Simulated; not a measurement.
# CaO (Fm-3m): Y_Ca, q = −1, part 2 of 2

One charge state (−1) of a substitutional impurity in CaO (Fm-3m), run in a cell of 54 host atoms with 1 Ca taken out and 1 Y put in.

Plane-wave PAW DFT, r2SCAN; relaxation and single points of a defect supercell at fixed charge in a uniform background.

So far: The structure; Geometry, r2SCAN.

**3. Single point on the relaxed structure**

Level of this step: plane-wave PAW DFT, r2SCAN; single point of a charged defect supercell on the structure relaxed with r2SCAN; PAW set soft_1.

Defect states can disperse in a cell of this size, so the energy is taken again at a 2×2×2 shifted mesh, on the relaxed structure. This run also reports how far each state near the gap is spread, and the spin density at the nuclei.

The sampling is now a 2×2×2 shifted mesh.

The input, qm1_M2.point/input.yaml:

```yaml
crystal:
  checkpoint: "../qm1_M2.relax.run"
  host: checkpoint
total_charge: -1
basis:
  ecutwfc: 500
  xc_grid: 2
hamiltonian:
  xc: r2scan
  pseudopotentials: { kind: paw, paw: { folder: soft_1 } }
kpoints:
  mp_grid: { grid: [2, 2, 2], shift: [0.5, 0.5, 0.5] }
magnetization:
  spin_polarized: true
  initial_magnetization: 2
  spin_locking: { lock_magnetization: hard }
scf:
  occupations: { method: fermi_dirac, width: 0.01 }
  max_iter: 100
output:
  forces: true
  eigenvalues: true
  charged_corrections:
    epsilon: 3.85
    static_epsilon: 16.67
    defect_position: [0.666667, 0.666667, 0.333333]
  eigenstates: { localisation: true }
  populations: true
  efg: {}
  band_densities: [{ bands: [v1, v1] }, { bands: [c1, c1] }]
  write_density: true
  write_potential: true
  volumetric_format: npy
checkpoint:
  read: "../qm1_M2.relax.run"
  write: "../qm1_M2.point.run"
  compress: false
  write_wavefunctions: false
  write_every: 100000
```

On the command line:

```bash
$ dft run input.yaml --threads 4 --pin off --max-ram 7536MiB --backend cpu --events-out ev --progress --plain --runs-dir out
```

Numbers of over 12 decimals in the logs are rounded to 6 here.

The log of the run:

```text
[...]
crystal.checkpoint: the structure is that of <dir>, a `relax` run, at its step 7: its result, under r2scan at a charge of -1 e; 54 atoms read, 0 with a starting moment; crystal.structure_sha256 for this input is
Y: output.efg is read without spin–orbit coupling, which moves field gradients at and beside such atoms by some per cent and up to a factor of two; PAW files take it under magnetization.noncollinear and magnetization.spin_orbit
[...]
Crystal: 54 atoms, lattice volume = 744.345 Å³
Basis set: ecut = 500 eV, 18883 PW (Γ), exchange–correlation on 150×150×150 points (8 copies of the dense FFT grid, shifted against one another)
Bands: 272, of which v1, the nominal top of the filled ones, is band 217 counted from 1 (216 counted from 0)
Symmetry: 1 space group operations
[...]
k-points: 4 of 8 (time reversal used)
[...]
Stability of the state it starts from, as read at its close in the collinear treatment: not read, because the mixer in use, unlike msr1, does not test its closes by its own steps (another_mixer); its run was given moments
Starting moments: Σ|m| = 2 μB on 54 of 54 sites; this step starts from the density that it was given
[...]
SCF iter  11: F=-66665.722815 eV  HF=-66665.722815 eV  |F-HF|=1.83e-9  |Δ(HF+E_count)|=   3.41e-9  Δρ=5.68e-7 (↑5.68e-7 ↓5.62e-7)  dr2=4.25e-9  dr2_τ=1.67e-10  dr2_m=3.88e-11  M=2.000 μB ∫|m|=2.167 μB  ethr=4.57e-12  ⟨swp⟩=6.0  Hψ=9824  notcnv=0
SCF 1 converged in 11 iterations: F = -66665.722815 eV  dr2 = 4.25e-9
[...]
this state was not tested for a lower state beside it, because the mixer in use, unlike msr1, does not test its closes by its own steps (another_mixer; see scf.mixing.algorithm and scf.lower_state_search)
SCF converged after 11 iterations
Magnetization: 2.0000 μB (218.0000 up, 216.0000 down)
Absolute magnetization: 2.1695 μB (∫|ρ↑−ρ↓|, with the PAW one-centre terms)
[...]
Per-site moments (μB) at R_I (Å): [(0.025881, 0.986883), (0.000132987, 0.986849), (0.020025, 0.988053), [... 51 left out ...]
Free energy (F): -66665.722815 eV
[...]
Internal energy: -66665.717229 eV  (E = F + TS)
E sigma→0 (E₀):  -66665.720022 eV
Entropy (-TS):   -0.005586 eV (-0.103 meV/atom)
Fermi energy:    12.219398 (↑ 12.504686, ↓ 9.677588) eV
[...]
--- Forces (eV/Å), atoms counted from 1 ---
  atom   1  Ca    -0.02290426    -0.02297021    -0.02438014
  atom   2  O     -0.00353512     0.00248219    -0.00001067
  [... 18 atoms left out ...]
  atom  21  Ca     0.01007270    -0.00274298    -0.00645305
  [... 6 atoms left out ...]
  atom  28  O      0.01873069     0.02923755    -0.04840853
  [... 3 atoms left out ...]
  atom  32  O      0.03714876    -0.03646368     0.03077360
  [... 1 atom left out ...]
  atom  34  O      0.04321614    -0.03618943    -0.01994517
  atom  35  Ca    -0.00153622     0.00559815    -0.00265550
  [... 1 atom left out ...]
  atom  37  Ca    -0.01261758     0.00134843     0.01021921
  [... 6 atoms left out ...]
  atom  44  O     -0.04486564     0.03641024     0.01979629
  [... 1 atom left out ...]
  atom  46  O     -0.03887862     0.03688678    -0.03099844
  [... 3 atoms left out ...]
  atom  50  O     -0.01852553    -0.02922743     0.04831840
  atom  51  Y     -0.00097678    -0.00024887     0.00025876
  [... 3 atoms left out ...]
  max |Σ_I F_I| component: 2.25e-2 eV/Å
--- PAW observables at the nuclei: V_zz in 10²¹ V/m², potentials from the cell's mean, atoms counted from 1 ---
  [... 40 lines on atoms farther from the defect left out ...]
  atom  21  Ca V_zz =    +0.384660   η = 0.6865   by run symmetry: allowed
            electrostatic potential = -2216.939841 V   contact ρ = 41613.715930 e/Å³   contact ρ_s (e/Å³): all electrons -0.067863, valence -0.021308
  [... 12 lines on atoms farther from the defect left out ...]
  atom  28  O  V_zz =    +0.164789   η = 0.2124   by run symmetry: allowed
[...]
atom  32  O  V_zz =    +0.188517   η = 0.1165   by run symmetry: allowed
[...]
atom  34  O  V_zz =    +0.172872   η = 0.1745   by run symmetry: allowed
[...]
atom  35  Ca V_zz =    +0.381263   η = 0.6176   by run symmetry: allowed
[...]
atom  37  Ca V_zz =    +0.382528   η = 0.6517   by run symmetry: allowed
[...]
atom  44  O  V_zz =    +0.174438   η = 0.1713   by run symmetry: allowed
[...]
atom  46  O  V_zz =    +0.188163   η = 0.1122   by run symmetry: allowed
[...]
atom  50  O  V_zz =    +0.165298   η = 0.2098   by run symmetry: allowed
[...]
atom  51  Y  V_zz =    -0.148699   η = 0.9191   by run symmetry: allowed
[...]
--- Charged-cell corrections in eV (Makov–Payne, q = -1.000 e, ε = 3.850 of the electrons, 16.670 with the ions) ---
[...]
E_corr1          = +0.595995  (monopole, q²α_M/2εL)
  F Makov-Payne    = n/a  (the rows are of the electrons' constant alone; dft place-levels tells what screens the charge)
[...]
--- Band table (eV; the first three rows and the last of 8) ---
[...]
[... further k-points left out ...]
--- Löwdin populations: 54 sites ---
  site symbol       q [e]    m [muB]
     0     Ca      8.3351     0.0017
     1      O      7.3671    -0.0022
  [... 18 atoms left out ...]
    20     Ca      8.3257     0.0036
  [... 6 atoms left out ...]
    27      O      7.2124    -0.0031
  [... 3 atoms left out ...]
    31      O      7.2135    -0.0031
  [... 1 atom left out ...]
    33      O      7.2128    -0.0031
    34     Ca      8.3256     0.0035
  [... 1 atom left out ...]
    36     Ca      8.3257     0.0035
  [... 6 atoms left out ...]
    43      O      7.2128    -0.0031
  [... 1 atom left out ...]
    45      O      7.2135    -0.0031
  [... 3 atoms left out ...]
    49      O      7.2124    -0.0031
    50      Y     10.2942     0.3406
  [... 3 atoms left out ...]
  spilling = 0.021032 (of n_electrons = 434.000000)
--- Band densities, each state counted as filled ---
  window                                       electrons  max residual (eV)  cut levels
  bands: [v1, v1]                    1.000000 + 1.000000             1.5e-4           1
  bands: [c1, c1]                    1.000000 + 1.000000             1.4e-4           1
```

Run time: 5.1 min. Hardware: 4 threads of Arm Neoverse V1, shared host; peak memory 5.4 GiB.

In the SCF lines HF is the Harris–Foulkes energy and dr2 the Hartree energy of the density residual, in eV; the loop may stop once dr2 is under the threshold and the program's other checks hold. Hψ counts applications of the Hamiltonian.

Under r2SCAN at a 2×2×2 shifted mesh the largest force component on this structure is 0.10 eV/Å.

States next to the filling edge at the first k-point, on the run's own zero (eigenstates.tsv). The participation number counts the atoms that a state is spread over, of 54; bands count from 0.

```
spin  band  energy (eV)  occupation  participation  largest share on  share
down   210        7.137        1.00           20.2               O30   0.07
down   211        7.149        1.00           17.4               O26   0.12
down   212        7.150        1.00           17.3               O26   0.12
down   213        7.276        1.00           25.4               O26   0.06
down   214        7.419        1.00           26.2               O26   0.06
down   215        7.419        1.00           26.2               O26   0.06
down   216       12.172        0.00           42.4               Y51   0.06
down   217       12.173        0.00           42.2               Y51   0.06
down   218       12.195        0.00           42.4               Y51   0.07
down   219       12.678        0.00           44.4               Y51   0.04
down   220       12.687        0.00           44.1               Y51   0.04
  up   213        7.273        1.00           25.3               O26   0.06
  up   214        7.419        1.00           26.2               O26   0.06
  up   215        7.419        1.00           26.2               O26   0.06
  up   216       12.047        1.00           38.7               Y51   0.08
  up   217       12.048        1.00           38.4               Y51   0.08
  up   218       12.096        1.00           40.2               Y51   0.08
  up   219       12.588        0.00           43.4               Y51   0.04
  up   220       12.590        0.00           43.0               Y51   0.04
  up   221       12.595        0.00           44.0               Y51   0.04
  up   222       13.159        0.00           43.9               Y51   0.05
  up   223       13.161        0.00           43.9               Y51   0.05
```

Valence electrons by atom (Löwdin), nearest atoms first, with the excess over far atoms of the same element, which can also hold differences between inequivalent host sites (the log counts sites from 0):

```
atom  distance from the centre (Å)  electrons  excess
 Y51                          0.00     10.294       -
 O34                          2.34      7.213  -0.154
 O50                          2.34      7.212  -0.155
 O28                          2.34      7.212  -0.155
 O44                          2.34      7.213  -0.154
 O32                          2.34      7.214  -0.154
 O46                          2.34      7.214  -0.154
Ca21                          3.40      8.326  -0.010
```

The largest moments in the atoms' spheres: Y51 0.09, Ca53 0.03, Ca49 0.03, Ca15 0.03, Ca33 0.03, Ca39 0.03 μB.

Isotropic hyperfine couplings from the contact spin densities (Fermi contact term with core polarisation, no dipolar part), the largest:

```
atom  isotope  distance from the centre (Å)  contact spin density (e/Å³)  A (MHz)
 Y51      89Y                          0.00                       -0.647     10.5
Ca49     43Ca                          3.41                      -0.0694      1.5
Ca53     43Ca                          3.41                      -0.0694      1.5
Ca15     43Ca                          3.41                      -0.0693      1.5
Ca33     43Ca                          3.41                      -0.0693      1.5
Ca39     43Ca                          3.41                      -0.0691      1.5
Ca45     43Ca                          3.41                      -0.0691      1.5
 Ca9     43Ca                          3.40                      -0.0678      1.5
Ca21     43Ca                          3.40                      -0.0679      1.5
Ca37     43Ca                          3.40                      -0.0675      1.5
```

Spin density in the ac plane at fractional y = 0.667, through the centre, with atoms of Ca and Y within 0.45 Å of it.

Values in units of 1e-2 e/Å³, 13 rows by 16 columns, each cell a mean:
```
0.8 0.7 0.3 0.2 0.4 0.6 0.6 0.3 0.2 0.4 0.9 0.8 0.5 0.3 0.3 0.6
0.3 0.4 0.3 0.2 0.2 0.3 0.3 0.2 0.2 0.3 0.4 0.4 0.3 0.3 0.3 0.3
0.2 0.2 0.2 0.3 0.3 0.3 0.3 0.3 0.2 0.3 0.4 0.3 0.2 0.2 0.3 0.3
0.5 0.3 0.2 0.4 0.8 0.7 0.5 0.3 0.3 0.6 0.8 0.7 0.3 0.2 0.4 0.6
0.6 0.5 0.2 0.3 0.6 0.8 0.8 0.3 0.3 0.5 1.0 0.8 0.5 0.2 0.3 0.5
0.4 0.4 0.2 0.3 0.3 0.4 0.7 0.5 0.5 0.5 0.7 0.6 0.4 0.3 0.3 0.3
0.2 0.2 0.2 0.3 0.3 0.2 0.3 0.5 0.8 1.3 1.1 0.5 0.3 0.2 0.3 0.3
0.5 0.3 0.2 0.3 0.6 0.6 0.5 0.7 1.4 2.5 2.6 1.3 0.6 0.3 0.4 0.7
0.9 0.7 0.3 0.4 0.9 0.9 1.0 0.6 1.0 2.4 1.5 1.8 1.8 0.7 0.6 1.0
0.7 0.5 0.3 0.3 0.4 0.6 0.6 0.3 0.4 0.8 1.8 2.7 2.3 1.1 0.5 0.5
0.3 0.3 0.2 0.2 0.2 0.2 0.3 0.3 0.2 0.3 0.7 1.4 1.2 0.7 0.5 0.3
0.4 0.3 0.3 0.3 0.4 0.3 0.3 0.3 0.3 0.4 0.6 0.6 0.5 0.5 0.5 0.5
0.8 0.4 0.2 0.3 0.6 0.6 0.5 0.2 0.3 0.6 0.9 0.8 0.3 0.3 0.5 0.9
```
Columns run along a (10.2 Å), rows up along c (10.2 Å). Atoms in or near the plane, at fractional coordinates: Ca at (0.00, 0.00), Ca at (0.00, 0.33), Ca at (0.00, 0.67), Ca at (0.33, 0.00), Ca at (0.33, 0.33), Ca at (0.33, 0.67), Ca at (0.67, 0.00), Y at (0.67, 0.33), Ca at (0.67, 0.67).

Electrostatic potential energy in the ac plane at fractional y = 0.667, through the centre, with atoms of Ca and Y within 0.45 Å of it. With pseudopotentials it is smooth inside the atoms' cores, unlike the true potential.

Ten even steps from '0' (-57 eV) to '9' (12 eV), each cell a mean:
```
00489998510168999730037999962
54689999864478999985457999997
88899999998889999999888999999
99999999999999999999999999999
99999999999999999999999999999
89999987678999998767899999877
36899986224799998422589999731
02699996100389998500058999730
01489998510269999740037999962
54689999864578999986457999997
88899999998889999999888999999
99999999999999999999999999999
99999999999999999889999999999
89999987678999997556899999877
36899986224799996322479999742
02699986100489997311147999730
00489998510269999631126899962
54689999864578999974336899997
88899999998889999998778999999
99999999999999999999999999999
99999999999999999999999999999
89999987678999998777999999877
36899986224799998522589999742
02699996100389998500158999730
```
Columns run along a (10.2 Å; values clipped at the 3rd and 97th percentile), rows up along c (10.2 Å). Atoms in or near the plane, at fractional coordinates: Ca at (0.00, 0.00), Ca at (0.00, 0.33), Ca at (0.00, 0.67), Ca at (0.33, 0.00), Ca at (0.33, 0.33), Ca at (0.33, 0.67), Ca at (0.67, 0.00), Y at (0.67, 0.33), Ca at (0.67, 0.67).

Valence density in the ac plane at fractional y = 0.667, through the centre, with atoms of Ca and Y within 0.45 Å of it. It is the smooth field of the valence electrons, not physical close to the nuclei.

Values in e/Å³, 13 rows by 16 columns, each cell a mean:
```
4.1 1.6 0.1 0.1 0.8 3.6 2.6 0.3 0.1 0.3 2.8 3.7 0.7 0.1 0.1 1.6
0.3 0.3 0.1 0.1 0.1 0.2 0.3 0.1 0.1 0.1 0.1 0.4 0.2 0.1 0.1 0.1
0.1 0.1 0.1 0.1 0.3 0.2 0.1 0.1 0.1 0.2 0.2 0.1 0.1 0.1 0.2 0.3
2.3 0.3 0.1 0.3 2.5 3.2 0.6 0.1 0.1 1.5 3.7 1.4 0.1 0.1 0.7 3.3
5.1 1.5 0.1 0.1 1.7 5.2 2.7 0.2 0.1 0.7 4.3 4.1 0.6 0.1 0.3 3.0
0.9 0.6 0.1 0.1 0.1 0.7 0.8 0.2 0.1 0.1 0.4 0.9 0.3 0.1 0.1 0.2
0.1 0.1 0.1 0.1 0.1 0.1 0.1 0.1 0.1 0.2 0.1 0.1 0.1 0.1 0.1 0.1
1.0 0.1 0.1 0.3 1.6 1.5 0.2 0.1 0.2 1.2 1.8 0.6 0.1 0.1 0.5 1.8
5.2 1.2 0.1 0.2 2.7 5.7 2.2 0.2 0.1 1.4 3.1 2.8 0.6 0.1 0.5 3.9
2.3 1.2 0.1 0.1 0.3 1.9 1.6 0.2 0.1 0.2 1.3 2.1 0.7 0.1 0.1 0.7
0.1 0.1 0.1 0.1 0.1 0.1 0.1 0.1 0.1 0.1 0.1 0.2 0.2 0.1 0.1 0.1
0.3 0.1 0.1 0.2 0.7 0.5 0.1 0.1 0.1 0.5 0.6 0.2 0.1 0.1 0.3 0.7
3.9 0.6 0.1 0.3 2.9 4.9 1.4 0.1 0.1 1.5 4.9 2.5 0.2 0.1 0.6 4.2
```
Columns run along a (10.2 Å), rows up along c (10.2 Å). Atoms in or near the plane, at fractional coordinates: Ca at (0.00, 0.00), Ca at (0.00, 0.33), Ca at (0.00, 0.67), Ca at (0.33, 0.00), Ca at (0.33, 0.33), Ca at (0.33, 0.67), Ca at (0.67, 0.00), Y at (0.67, 0.33), Ca at (0.67, 0.67).

From the caveats of place-levels on the r2SCAN run of this state at a 2×2×2 shifted mesh, each cut to its opening words:

- charge −1 (2 μB): it parts from the run at its places by a charge that spreads by about 2.6 Å along one vector (1.4 Å or more is wide), by its potential at epsilon 3.85, taken [...]
- charge −1 (2 μB): its alignment with the host at atomic sites is doubtful: the cell is too small to show whether the defect's potential has decayed: take a larger one
- charge −1 (2 μB): its moments are held at its close (magnetization.spin_locking), by a field of 0.282 eV a Bohr magneton, and its energy and levels are of the state that this [...]
- charge −1 (2 μB): flagged: stability check not made

**4. Results**

```yaml
charge: −1
total_moment: 2.00 μB, locked in the input
energy_over_the_lowest_state_of_this_charge_uncorrected: 0.32 eV
energy_gained_in_the_first_finished_relaxation_of_this_state_as_set_up: 0.57 eV, from the randomly displaced start
largest_displacement_from_the_ideal_sites: 0.06 Å
neighbours_of_y51: O 2.34, O 2.34, O 2.34, O 2.34, O 2.34, O 2.34 Å
move_of_y51_off_its_site: 0.00 Å
states_at_the_filling_edge: filled in part
```

What this shows: At charge −1 the cell relaxes by 0.57 eV from its start (a figure that depends in part on that start) in its first finished relaxation; after the last one (r2SCAN) atoms stand up to 0.06 Å from the ideal sites. place-levels (r2SCAN) holds charge −1 at 0 μB (lowest) and 2 μB (0.34 eV over the lowest), and puts (0/−1) at 4.26 eV (with band filling) above the valence top, with a gap of 4.20 eV. Another run of this charge, with another spin or start, lies 0.32 eV lower under r2SCAN at a 2×2×2 shifted mesh, so this is not the ground state. The energy fell by 0.574 eV from the randomly displaced start; against the sites as typed, O28 ends farthest off, by 0.06 Å. Under r2SCAN at a 2×2×2 shifted mesh, some levels at the filling edge are filled in part, under a smearing of 0.01 eV. Under r2SCAN the spin or a carrier reads as spread out; as far as it is, those hyperfine couplings shrink as the cell grows and aren't those of a centre alone. Limits: r2SCAN makes the gap too small and tends to spread out bound carriers.

[Logs are printed without paths, hosts, clocks, repeated set-up lines and the standing remarks that a program may print on its own settings, such as how far it seeks lower states.]

[Hosts, paths, dates, database ids (printed as entryN), source tags and the programs' standing remarks are cut or masked in the printed files.]

[A defect's name tells the site on which it was built; relaxed atoms can leave that site.]

[For some hosts the program warned that the k-mesh of the response run may be too coarse for force constants and the static dielectric constant; such warnings are not shown here.]
